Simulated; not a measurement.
# Bands by layer and vacuum level of monolayer LaBr, part 2 of 5

How far below the vacuum do the levels of monolayer LaBr lie, and where along the normal do they sit? Spin–orbit coupling is left out of the bands unless a step names it.

DFT, LDA+U, plane-wave PAW, default files, scalar-relativistic (the session's first sound run).

So far. Step 2 (The crystal that the slab is cut from): At the Fermi level the DOS is 8.94 states/eV a cell, and on the broadened curves La 5d holds 75 % of the total there.

**3. Relaxing the atoms**

System of this step: LaBr. The cell holds 4 atoms: 2 Br and 2 La. Cell: a = 4.132 Å, b = 4.132 Å, c = 21.855 Å, α = 90.0°, β = 90.0°, γ = 120.0°. It derives from LaBr. How the cell was made: sheets cut from a layered crystal; 1 sheet. Regions: L1, 1 atom (1 Br); L2, 1 atom (1 La); L3, 1 atom (1 La); rest, 1 atom (1 Br). Vacuum lies along c.

The cut or typed positions aren't at rest, and spectra shift with geometry, so the relaxation comes first. A dispersion term is on. Its parameters are those fitted for PBE, a rough choice beside LDA, which binds strongly by itself.

input.yaml reads:

```yaml
crystal:
  lattice:
    - [4.132089854, 0.0, 0.0]
    - [-2.066044927, 3.578494784, 0.0]
    - [0.0, 0.0, 21.8545692171]
  atoms:
    - { symbol: Br, position: [0.333333333, 0.666666667, 0.656822337] }
    - { symbol: La, position: [0.666666667, 0.333333333, 0.568281009] }
    - { symbol: La, position: [0.0, 0.0, 0.431718991] }
    - { symbol: Br, position: [0.333333333, 0.666666667, 0.343177663] }
kpoints:
  mp_grid: { grid: [12, 12, 1] }
scf:
  occupations: { method: fermi_dirac, width: 0.05 }
  n_extra_bands: 8
hamiltonian:
  xc: lda
  pseudopotentials: { kind: paw }
  dispersion: d3bj
  hubbard: [{ species: La, l: f, u_eff: 6 }]
output:
  forces: true
  write_potential: true
  volumetric_format: []
relax:
  f_tol: 0.03
  max_steps: 45
  cell: { fix: [c, alpha, beta] }
```

Started as:

```
> dft run input.yaml --threads 2 --pin off --max-ram 4096MiB --backend cpu --events-out ev --progress --plain --runs-dir out
```

Numbers of over 12 decimals in the logs are rounded to 6 here.

Output:

```text
Warning: the engine holds no damping parameters fitted to this dispersion correction and functional, so the run takes those fitted to pbe (hamiltonian.dispersion, under Limitations)
[...]
Crystal: 4 atoms, lattice volume = 323.156 Å³
Basis set: ecut = 420 eV, 6277 PW (Γ)
Bands: 26, of which v1, the nominal top of the filled ones, is band 18 counted from 1 (17 counted from 0)
Symmetry: 12 space group operations
[...]
k-points: 19 of 144
[...]
SCF iter   1: F=—  HF=-17545.306997 eV  |F-HF|=—  |Δ(HF+E_count)|=         —  Δρ=1.28e-2  dr2=1.72e0  ethr=3.10e-3  ⟨swp⟩=12.6  Hψ=3080  notcnv=0  defer=8
[...]
SCF iter  13: F=-17544.808296 eV  HF=-17544.808296 eV  |F-HF|=6.61e-8  |Δ(HF+E_count)|=   5.58e-8  Δρ=4.11e-6  dr2=5.65e-8  ethr=2.78e-10  ⟨swp⟩=10.9  Hψ=3350  notcnv=0
SCF 1 converged in 13 iterations: F = -17544.808296 eV  dr2 = 5.65e-8
[...]
relax step   1: F+E_penalty+E_count = -17544.80829614 eV  Δ(F+E_penalty+E_count) = +0.000e0 eV  max|allowed force component| = 3.280e-1 eV/Å  Δτ_max = 0.0000 Å  P = -1.452 GPa  Ω = 323.156 Å³  fix = [c, alpha, beta]  reactions: c -0.993 GPa  (13 SCF iters, dr2 threshold 1.00e-7 eV, accepted)
Crystal: 4 atoms, lattice volume = 295.324 Å³
Basis set: ecut = 420 eV, 5845 PW (Γ)
[...]
iter 1 solved again at ethr=1.26e-3 eV; its pass at ethr=3.10e-3 eV (dr2=4.52e-1 eV) is discarded
[...]
SCF iter  10: F=-17544.981555 eV  HF=-17544.981554 eV  |F-HF|=3.23e-7  |Δ(HF+E_count)|=   8.44e-8  Δρ=1.05e-5  dr2=2.77e-7  ethr=1.11e-9  ⟨swp⟩=11.4  Hψ=3643  notcnv=0
SCF 2 converged in 10 iterations: F = -17544.981555 eV  dr2 = 2.77e-7
[...]
relax step   2: F+E_penalty+E_count = -17544.98155466 eV  Δ(F+E_penalty+E_count) = -1.733e-1 eV  max|allowed force component| = 1.736e-1 eV/Å  Δτ_max = 0.1222 Å  P = -0.038 GPa  Ω = 295.324 Å³  energy of the carried Pulay correction = +1.219e-3 eV  fix = [c, alpha, beta]  reactions: c +0.088 GPa  (10 SCF iters, dr2 threshold 4.00e-7 eV, accepted)
Crystal: 4 atoms, lattice volume = 293.127 Å³
Basis set: ecut = 420 eV, 5785 PW (Γ)
[...]
SCF iter   9: F=-17544.986251 eV  HF=-17544.986251 eV  |F-HF|=1.45e-8  |Δ(HF+E_count)|=   8.77e-8  Δρ=5.46e-6  dr2=1.29e-7  ethr=1.11e-9  ⟨swp⟩=10.9  Hψ=3737  notcnv=0
SCF 3 converged in 9 iterations: F = -17544.986251 eV  dr2 = 1.29e-7
relax step   3: F+E_penalty+E_count = -17544.98625127 eV  Δ(F+E_penalty+E_count) = -4.697e-3 eV  max|allowed force component| = 1.654e-1 eV/Å  Δτ_max = 0.0581 Å  P = +0.166 GPa  Ω = 293.127 Å³  energy of the carried Pulay correction = +1.320e-3 eV  fix = [c, alpha, beta]  reactions: c +0.236 GPa  (9 SCF iters, dr2 threshold 4.00e-7 eV, accepted)
[...]
relax step   4: F+E_penalty+E_count = -17544.98964885 eV  Δ(F+E_penalty+E_count) = -3.398e-3 eV  max|allowed force component| = 3.036e-2 eV/Å  Δτ_max = 0.0188 Å  P = +0.016 GPa  Ω = 293.191 Å³  energy of the carried Pulay correction = +1.317e-3 eV  fix = [c, alpha, beta]  reactions: c +0.059 GPa  (6 SCF iters, dr2 threshold 4.00e-7 eV, accepted)
[...]
relax step   5: F+E_penalty+E_count = -17544.98998937 eV  Δ(F+E_penalty+E_count) = -3.405e-4 eV  max|allowed force component| = 4.237e-3 eV/Å  Δτ_max = 0.0097 Å  P = -0.011 GPa  Ω = 292.725 Å³  energy of the carried Pulay correction = +1.339e-3 eV  fix = [c, alpha, beta]  reactions: c +0.011 GPa  (7 SCF iters, dr2 threshold 5.76e-8 eV, accepted)
[...]
SCF iter   7: F=-17544.988743 eV  HF=-17544.988743 eV  |F-HF|=7.28e-11  |Δ(HF+E_count)|=  3.64e-12  Δρ=8.29e-8  dr2=1.77e-11  ethr=1.00e-12  ⟨swp⟩=13.4  Hψ=3379  notcnv=0
SCF 6 converged in 7 iterations: F = -17544.988743 eV  dr2 = 1.77e-11
relax step   6: F+E_penalty+E_count = -17544.98874317 eV  Δ(F+E_penalty+E_count) = +1.246e-3 eV  max|allowed force component| = 4.196e-3 eV/Å  Δτ_max = 0.0000 Å  P = -0.012 GPa  Ω = 292.725 Å³  fix = [c, alpha, beta]  reactions: c +0.011 GPa  stress off target by 2.33e-2 GPa on what of the cell is left free  SCF on the basis re-selected at this cell (its energy is not comparable with the rows above)  (7 SCF iters)
basis re-selected at this cell: Δ(F+E_penalty+E_count) = +1.246e-3 eV, ΔP = -0.001 GPa vs the last step (what re-selecting the basis moved, of the pressure what is left beyond the Pulay correction that the steps carried, after the strain that the cell walked since its last selection, with what the two solves' SCF thresholds leave and, on support functions, any second-order correction that the steps lacked; it is no measure of the basis error at this ecutwfc). The dense FFT grid was sized anew with the basis: this SCF ran on 27×27×150 points, the steps before it on 30×30×150, so part of this shift can come from that change (see relax.cell in the input reference). [rest of the remark cut]
WARN: The output density's exchange-correlation potential varies sharply where the density is thin. Do not read a vacuum level from v_tot or v_xc, or from such a field of the output density. On a cell that repeats whose density bears no net charge and no dipole along the vacuum's axis use v_es (v_loc + v_h of the components); under efield.dipole_correction with no amplitude use v_es + v_field, which holds any externa [...]
SCF converged after 7 iterations
Free energy (F): -17544.988743 eV
[...]
Internal energy: -17544.927116 eV  (E = F + TS)
E sigma→0 (E₀):  -17544.957930 eV
Entropy (-TS):   -0.061627 eV (-15.407 meV/atom)
Fermi energy:    1.219174 eV
[...]
--- Forces (eV/Å), atoms counted from 1 ---
  atom   1  Br     0.00000000     0.00000000     0.00351158
  atom   2  La     0.00000000    -0.00000000     0.00419579
  atom   3  La     0.00000000     0.00000000    -0.00419579
  atom   4  Br    -0.00000000    -0.00000000    -0.00351158
  max |Σ_I F_I| component: 9.25e-18 eV/Å
--- Stress (GPa, compression-positive) ---
       -0.023278       0.000000       0.000000
        0.000000      -0.023278      -0.000000
        0.000000      -0.000000       0.010765
  P = ⅓ Tr σ = -0.0119 GPa (-0.119 kbar)
--- Band table (eV; the first three rows and the last of 19) ---
  k-point 0: bands = [... 14 lower, -2.2026, -2.2026, 0.1776, 0.3862, 2.2943, 2.2943, 2.5073, 2.8817, ... 4 higher]
  k-point 1: bands = [... 14 lower, -2.2771, -2.2207, 0.2833, 0.4324, 2.0531, 2.3506, 2.5762, 2.8302, ... 4 higher]
  k-point 2: bands = [... 14 lower, -2.3317, -2.2752, 0.4461, 0.5362, 1.6107, 2.5266, 2.5543, 2.9307, ... 4 higher]
  k-point 18: bands = [... 14 lower, -2.9643, -2.8922, 0.5608, 1.2991, 1.2991, 3.1064, 3.1064, 3.7112, ... 4 higher]
Occupation matrices written to <dir>
--- Relaxed structure (5 steps of the walk, 5 accepted, 1 SCFs on fresh bases) ---
  F+E_penalty+E_count = -17544.98874317 eV   max|allowed force component| = 4.196e-3 eV/Å   (the final SCF, on the basis selected at the relaxed cell)
  cell:  # Å, volume = 292.7246 Å³
    - [3.932721, 0, 0]
    - [-1.966361, 3.405837, 0]
    - [0, 0, 21.8545692171]
  atoms:
    - { symbol: Br, position: [0.333333, 0.666667, 0.655020] }
    - { symbol: La, position: [0.666667, 0.333333, 0.565386] }
    - { symbol: La, position: [4.625929277887935e-18, 1.3877787807814426e-17, 0.434614] }
    - { symbol: Br, position: [0.333333, 0.666667, 0.344980] }
```

Elapsed: 50 s, on 2 threads of Arm Neoverse V1, shared host; peak memory 0.72 GiB.

Step by step:

| step | energy less that of the first step (eV) | largest force component (eV/Å) | pressure (GPa) | volume (Å³) |
| --- | --- | --- | --- | --- |
| 1 | 0.0000 | 0.3280 | -1.45 | 323.16 |
| 2 | -0.1733 | 0.1736 | -0.04 | 295.32 |
| 3 | -0.1780 | 0.1654 | 0.17 | 293.13 |
| 4 | -0.1814 | 0.0304 | 0.02 | 293.19 |
| 5 | -0.1817 | 0.0042 | -0.01 | 292.72 |
| 6* | -0.1804 | 0.0042 | -0.01 | 292.72 |

Relaxation steps marked * repeat the geometry before them on a plane-wave basis chosen anew for their cell, so energy and pressure can jump there.

Forces are held to the 12 operations that the run works with; a distortion that breaks them can't arise in this run.

```csv
cell as run,before,after,change
a (Å),4.132,3.933,-4.8 %
b (Å),4.132,3.933,-4.8 %
```

The atoms that moved most (Å, along periodic axes as changes of fractional coordinates times the final cell, across vacuum about the mean position):

```csv
atom,dx,dy,dz,length
La2,0.000,0.000,-0.063,0.063
La3,0.000,0.000,0.063,0.063
Br1,0.000,0.000,-0.039,0.039
Br4,0.000,0.000,0.039,0.039
```

The relaxed structure:

```xyz
4
Lattice="3.9327 0.0000 0.0000 -1.9664 3.4058 0.0000 0.0000 0.0000 21.8546" Properties=species:S:1:pos:R:3
Br    0.0000    2.2706   14.3152
La    1.9664    1.1353   12.3563
La    0.0000    0.0000    9.4983
Br    0.0000    2.2706    7.5394
```

This step gave:

| Quantity | Value |
| --- | --- |
| free energy | -17544.9887 eV |
| energy at zero smearing | -17544.9579 eV |
| smearing term TS | 0.06163 eV |
| Fermi energy | 1.219 eV |
| pressure | -0.01193 GPa |
| work function, upper face | 4.633 eV |
| work function, lower face | 4.633 eV |

The relaxation ends with a largest force component of 0.0042 eV/Å.

**4. Bands by layer**

The main run: bands along the zone's path, the projected DOS and the planar potential.

input.yaml reads:

```yaml
crystal:
  lattice:
    - [3.932721322, 0.0, 0.0]
    - [-1.966360661, 3.4058365708, 0.0]
    - [0.0, 0.0, 21.8545692171]
  atoms:
    - { symbol: Br, position: [0.3333333333, 0.6666666667, 0.6550203314] }
    - { symbol: La, position: [0.6666666667, 0.3333333333, 0.565386383] }
    - { symbol: La, position: [0.0, 0.0, 0.434613617] }
    - { symbol: Br, position: [0.3333333333, 0.6666666667, 0.3449796686] }
kpoints:
  mp_grid: { grid: [12, 12, 1] }
scf:
  occupations: { method: fermi_dirac, width: 0.05 }
  n_extra_bands: 8
hamiltonian:
  xc: lda
  pseudopotentials: { kind: paw }
  hubbard: [{ species: La, l: f, u_eff: 6 }]
output:
  forces: true
  write_potential: true
  volumetric_format: []
  efg: { contact_densities: true }
  dos:
    projected: true
    de: 0.05
    e_range: [-30, 12]
    method: { smearing: { sigma: 0.15, scheme: gaussian } }
  eigenstates:
    kpoints:
      - [0.33333333, 0.33333333, 0.0]
      - [0.31666667, 0.31666667, 0.0]
      - [0.3, 0.3, 0.0]
      - [0.28333333, 0.28333333, 0.0]
      - [0.26666667, 0.26666667, 0.0]
      - [0.25, 0.25, 0.0]
      # [... 40 more points ...]
      - [0.36666667, 0.26666667, 0.0]
      - [0.35, 0.3, 0.0]
    e_range: [-8.0, 4.0]
    unfold:
      supercell_matrix: [[1, 0, 0], [0, 1, 0], [0, 0, 1]]
      layers: { axis: 3, edges: [0.16015, 0.421589, 0.578411, 0.578869, 0.83985] }
```

Output:

```text
[...]
Crystal: 4 atoms, lattice volume = 292.725 Å³
Basis set: ecut = 420 eV, 5785 PW (Γ)
Bands: 26, of which v1, the nominal top of the filled ones, is band 18 counted from 1 (17 counted from 0)
Symmetry: 12 space group operations
[...]
k-points: 19 of 144
[...]
SCF iter   1: F=—  HF=-17544.661068 eV  |F-HF|=—  |Δ(HF+E_count)|=         —  Δρ=1.44e-2  dr2=2.93e0  ethr=3.10e-3  ⟨swp⟩=11.3  Hψ=3017  notcnv=0  defer=8
[...]
SCF iter  13: F=-17543.955675 eV  HF=-17543.955675 eV  |F-HF|=5.25e-8  |Δ(HF+E_count)|=   7.25e-8  Δρ=3.25e-6  dr2=2.77e-8  ethr=2.78e-10  ⟨swp⟩=29.6  Hψ=5443  notcnv=0
SCF 1 converged in 13 iterations: F = -17543.955675 eV  dr2 = 2.77e-8
[...]
NSCF: frozen V_eff on 48 k-points
[...]
SCF converged after 13 iterations
Free energy (F): -17543.955675 eV
[...]
Internal energy: -17543.894047 eV  (E = F + TS)
E sigma→0 (E₀):  -17543.924861 eV
Entropy (-TS):   -0.061628 eV (-15.407 meV/atom)
Fermi energy:    1.219208 eV
[...]
--- Forces (eV/Å), atoms counted from 1 ---
  atom   1  Br     0.00000000     0.00000000     0.07448831
  atom   2  La     0.00000000    -0.00000000     0.04976978
  atom   3  La    -0.00000000     0.00000000    -0.04976978
  atom   4  Br     0.00000000    -0.00000000    -0.07448831
  max |Σ_I F_I| component: 3.01e-17 eV/Å
[...]
atom   1  Br V_zz =    +0.634820   η = 0.0000   by run symmetry: allowed
            electrostatic potential = -4901.769224 V   contact ρ = 291865.328482 e/Å³
  atom   2  La V_zz =    -3.479421   η = 0.0000   by run symmetry: allowed
            electrostatic potential = -9864.170622 V   contact ρ = 2238462.940810 e/Å³
  atom   3  La V_zz =    -3.479421   η = 0.0000   by run symmetry: allowed
            electrostatic potential = -9864.170622 V   contact ρ = 2238462.940810 e/Å³
  atom   4  Br V_zz =    +0.634820   η = 0.0000   by run symmetry: allowed
            electrostatic potential = -4901.769224 V   contact ρ = 291865.328482 e/Å³
--- Band table (eV; the first three rows and the last of 19) ---
  k-point 0: bands = [... 14 lower, -2.2026, -2.2026, 0.1776, 0.3862, 2.2943, 2.2943, 2.5073, 2.8818, ... 4 higher]
  k-point 1: bands = [... 14 lower, -2.2770, -2.2207, 0.2834, 0.4324, 2.0531, 2.3507, 2.5762, 2.8303, ... 4 higher]
  k-point 2: bands = [... 14 lower, -2.3317, -2.2752, 0.4461, 0.5363, 1.6107, 2.5266, 2.5543, 2.9308, ... 4 higher]
  k-point 18: bands = [... 14 lower, -2.9642, -2.8922, 0.5609, 1.2991, 1.2991, 3.1064, 3.1064, 3.7112, ... 4 higher]
Occupation matrices written to <dir>
```

Wall time 24 s (2 threads); peak memory 0.84 GiB; 47 s of CPU time.

Numbers from this step:

| Quantity | Value |
| --- | --- |
| free energy | -17543.9557 eV |
| energy at zero smearing | -17543.9249 eV |
| share of occupied states in no projected shell | 0.0037 of the occupied states in the window |
| DOS at the Fermi level | 7.099 states/eV/cell |

A(k,E), total over k along the path and E. Zero: Fermi level.

Ten even steps from '_' (0.0 eV⁻¹) to '@' (7.2 eV⁻¹), each cell a mean:
```
::----::______..::::--==++==--::....++++..____________..::::
----====----::::--==::..__..::==++**::____........______..--
::::--++**######******++++++**++==--::::::........::::--==::
______________..::--==##%%##==------::..__________..::..____
__________________::::______::::______..::::::::::..________
====--::::..::::::______________::::::::::--========++==++==
__..::::----::..__________________..::--::..________________
::::::::::::::====++====--==========::::..__________..::::::
______________________......____________..::::::::::________
____________________________________________________________
____________________________________________________________
____________________________________________________________
__________________....--==--::..____________________________
________..--++++**##%%##**##%%%%**++++++++==++++==::..______
##%%@@@@%%##++**==::__________..==++++++==++++++++##@@@@%%##
****====++++++====++++========++==++++++--............--++**
....::..______________________________..::==++==++++==--::..
____________________________________________________________
____________________________________________________________
____________________________________________________________
____________________________________________________________
____________________________________________________________
```
Columns: k along the path (Å⁻¹) from 0 to 2.52; rows upwards: E (eV) from -7.7 to 2.76.

A(k,E), top over k along the path and E. Zero: Fermi level.

Ten even steps from '_' (0.00 eV⁻¹) to '@' (3.35 eV⁻¹), each cell a mean:
```
......__________......::--::....____::::________________....
..................::..______..::::::..____________________..
......::--------::::::::....::::....__________________..::..
__________________....::--::..........______________..______
________________________________________..........__________
......____________________________________..................
__________..________________________________________________
______________......................________________________
____________________________________________________________
____________________________________________________________
____________________________________________________________
____________________________________________________________
__________________....--==--::..____________________________
________..--++++**%%%%##**##%%%%**++++++++++++++++::..______
##%%@@@@%%##++++==::__________..==++++++====++==++##@@@@%%##
****====++++++==========--========++++++--............--++**
....::..______________________________..::==++==++++==--::..
____________________________________________________________
____________________________________________________________
____________________________________________________________
____________________________________________________________
____________________________________________________________
```
Columns: k along the path (Å⁻¹) from 0 to 2.52; rows upwards: E (eV) from -7.7 to 2.76.

A(k,E), middle over k along the path and E. Zero: Fermi level.

Values in eV⁻¹, 12 rows by 16 columns, each cell a mean:
```
1.25 1.61 0.92 0.82 1.21 1.10 1.10 1.05 1.34 1.82 1.14 0.20 0.21 0.16 0.36 0.97
0.81 1.07 1.73 1.86 2.24 2.65 2.91 2.74 2.36 1.43 0.80 0.69 0.56 0.71 1.05 0.89
0.35 0.32 0.15 0.14 0.64 0.88 0.71 0.86 0.81 0.49 0.64 0.77 0.91 0.81 0.49 0.36
1.87 1.89 2.03 1.98 1.19 0.33 0.15 0.20 0.64 1.39 1.52 1.31 1.26 1.27 1.41 1.86
0.33 0.42 0.37 0.27 0.64 1.24 1.36 1.36 0.98 0.68 0.75 0.74 0.79 0.74 0.73 0.36
0.02 0.02 0.02 0.02 0.02 0.03 0.03 0.03 0.02 0.02 0.02 0.03 0.03 0.03 0.02 0.02
0.01 0.01 0.01 0.01 0.02 0.03 0.04 0.03 0.02 0.02 0.01 0.01 0.01 0.01 0.01 0.01
0.16 0.19 0.21 0.21 0.23 0.22 0.20 0.21 0.23 0.19 0.17 0.17 0.18 0.19 0.19 0.16
0.24 0.23 0.21 0.23 0.23 0.28 0.29 0.29 0.26 0.27 0.27 0.27 0.25 0.25 0.23 0.24
0.01 0.01 0.01 0.01 0.01 0.01 0.01 0.01 0.01 0.01 0.01 0.03 0.05 0.04 0.02 0.01
0.00 0.00 0.00 0.00 0.00 0.00 0.00 0.00 0.00 0.00 0.00 0.00 0.00 0.00 0.00 0.00
0.00 0.00 0.00 0.00 0.00 0.00 0.00 0.00 0.00 0.00 0.00 0.00 0.00 0.00 0.00 0.00
```
Columns: k along the path (Å⁻¹) from 0 to 2.52; rows upwards: E (eV) from -7.7 to 2.76.

(Part 2 of 5 ends here.)

[Logs are printed without paths, hosts, clocks, repeated set-up lines and the standing remarks that a program may print on its own settings, such as how far it seeks lower states.]

[Hosts, paths, dates, database ids (printed as entryN), source tags and the programs' standing remarks are cut or masked in the printed files.]

[Maps of the electrostatic potential energy from the program leave out the sawtooth potential of an applied field or a dipole correction, so their vacuum need not be flat; work functions include it.]
